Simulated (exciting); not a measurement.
Consider Ba2ZnN2, space group I4/mmm.

```
Ba Zn N
1.0
    -2.07600    2.07600    6.52750
     2.07600   -2.07600    6.52750
     2.07600    2.07600   -6.52750
Ba Zn N
2 1 2
Direct
  0.65570 0.65570 0.00000
  0.34430 0.34430 0.00000
  0.00000 0.00000 0.00000
  0.85890 0.85890 0.00000
  0.14110 0.14110 0.00000
```

Absorber: atom 1, with 1 N at 2.65 Å and 4 N at 2.94 Å (distorted square pyramidal, site symmetry 4mm). Method: exciting, all-electron LAPW+lo, LDA, exchange and screened direct term (singlet BSE), 2×2×3 shifted k points, 62 conduction bands, |G+q| up to 3 bohr⁻¹ (2 in the exchange term), full RPA screening with nempty = 94, Lorentzian half width 1.66 eV.

Question: Predict the Ba L₃ near-edge structure at this level.

Bound core exciton? Undecided on this mesh: the first bright state (over 5 % of the brightest) lies at -0.38 eV from the Kohn–Sham onset and at -0.52 eV from the lowest bare transition of its own mesh; weaker or dark states reach down to -4.39 eV. Maxima (height): 2.8 eV (1.00), 15.9 eV (0.36) and 21.1 eV (0.32).

Energy from the Kohn–Sham onset, core level to the lowest empty state found on the meshes used; Im ε in relative units:

| E (eV) | Im ε |
| --- | --- |
| -11.5 | 0.03 |
| -11.0 | 0.03 |
| -10.5 | 0.03 |
| -10.0 | 0.03 |
| -9.5 | 0.04 |
| -9.0 | 0.04 |
| -8.5 | 0.04 |
| -8.0 | 0.05 |
| -7.5 | 0.05 |
| -7.0 | 0.06 |
| -6.5 | 0.07 |
| -6.0 | 0.07 |
| -5.5 | 0.08 |
| -5.0 | 0.10 |
| -4.5 | 0.11 |
| -4.0 | 0.13 |
| -3.5 | 0.15 |
| -3.0 | 0.18 |
| -2.5 | 0.22 |
| -2.0 | 0.28 |
| -1.5 | 0.35 |
| -1.0 | 0.45 |
| -0.5 | 0.56 |
| 0.0 | 0.68 |
| 0.5 | 0.77 |
| 1.0 | 0.84 |
| 1.5 | 0.91 |
| 2.0 | 0.96 |
| 2.5 | 0.99 |
| 3.0 | 1.00 |
| 3.5 | 0.97 |
| 4.0 | 0.91 |
| 4.5 | 0.84 |
| 5.0 | 0.78 |
| 5.5 | 0.72 |
| 6.0 | 0.67 |
| 6.5 | 0.63 |
| 7.0 | 0.58 |
| 7.5 | 0.52 |
| 8.0 | 0.47 |
| 8.5 | 0.42 |
| 9.0 | 0.37 |
| 9.5 | 0.34 |
| 10.0 | 0.31 |
| 10.5 | 0.30 |
| 11.0 | 0.29 |
| 11.5 | 0.29 |
| 12.0 | 0.29 |
| 12.5 | 0.30 |
| 13.0 | 0.30 |
| 13.5 | 0.31 |
| 14.0 | 0.32 |
| 14.5 | 0.33 |
| 15.0 | 0.35 |
| 15.5 | 0.36 |
| 16.0 | 0.36 |
| 16.5 | 0.36 |
| 17.0 | 0.35 |
| 17.5 | 0.34 |
| 18.0 | 0.33 |
| 18.5 | 0.32 |
| 19.0 | 0.31 |
| 19.5 | 0.31 |
| 20.0 | 0.32 |
| 20.5 | 0.32 |
| 21.0 | 0.32 |
| 21.5 | 0.32 |
| 22.0 | 0.31 |
| 22.5 | 0.30 |
| 23.0 | 0.29 |

A mesh of 12 points doesn't converge binding energies, and fine structure above the first lines is partly noise of the mesh. The kernel cutoff is low for a compact core orbital, so the effect of exchange is a lower bound. The zero comes from the unshifted 3×3×4 ground-state mesh; it is exact only where the band minimum lies on that mesh. The conduction states carry no spin here, so the exchange coupling to the spinor core hole is only partly held. This core level is treated alone, with no coupling to its spin–orbit partner. The structure is a published determination, not relaxed.

Measured cost of this study's runs, whether or not they are used above (exciting, LDA, LAPW, Ba2ZnN2, 5 atoms), all on 4 MPI ranks of Intel Xeon at 2.70GHz, shared host:

| run | k-mesh | empty bands | runs | wall time |
| --- | --- | --- | --- | --- |
| SCF | 3×3×4 | – | 2 | 6 to 6.1 min each |
| core-level BSE | 2×2×3 | 62 | 1 | 29 min |

Each time is that of one step. Some steps read the files of earlier runs, which need not all be listed here.

[Banner, clock and machine lines of the logs are left out without a mark of their own.]

[Logs are printed without paths, hosts, clocks, repeated set-up lines and the standing remarks that a program may print on its own settings, such as how far it seeks lower states.]

[Hosts, paths, dates, database ids (printed as entryN), source tags and the programs' standing remarks are cut or masked in the printed files.]
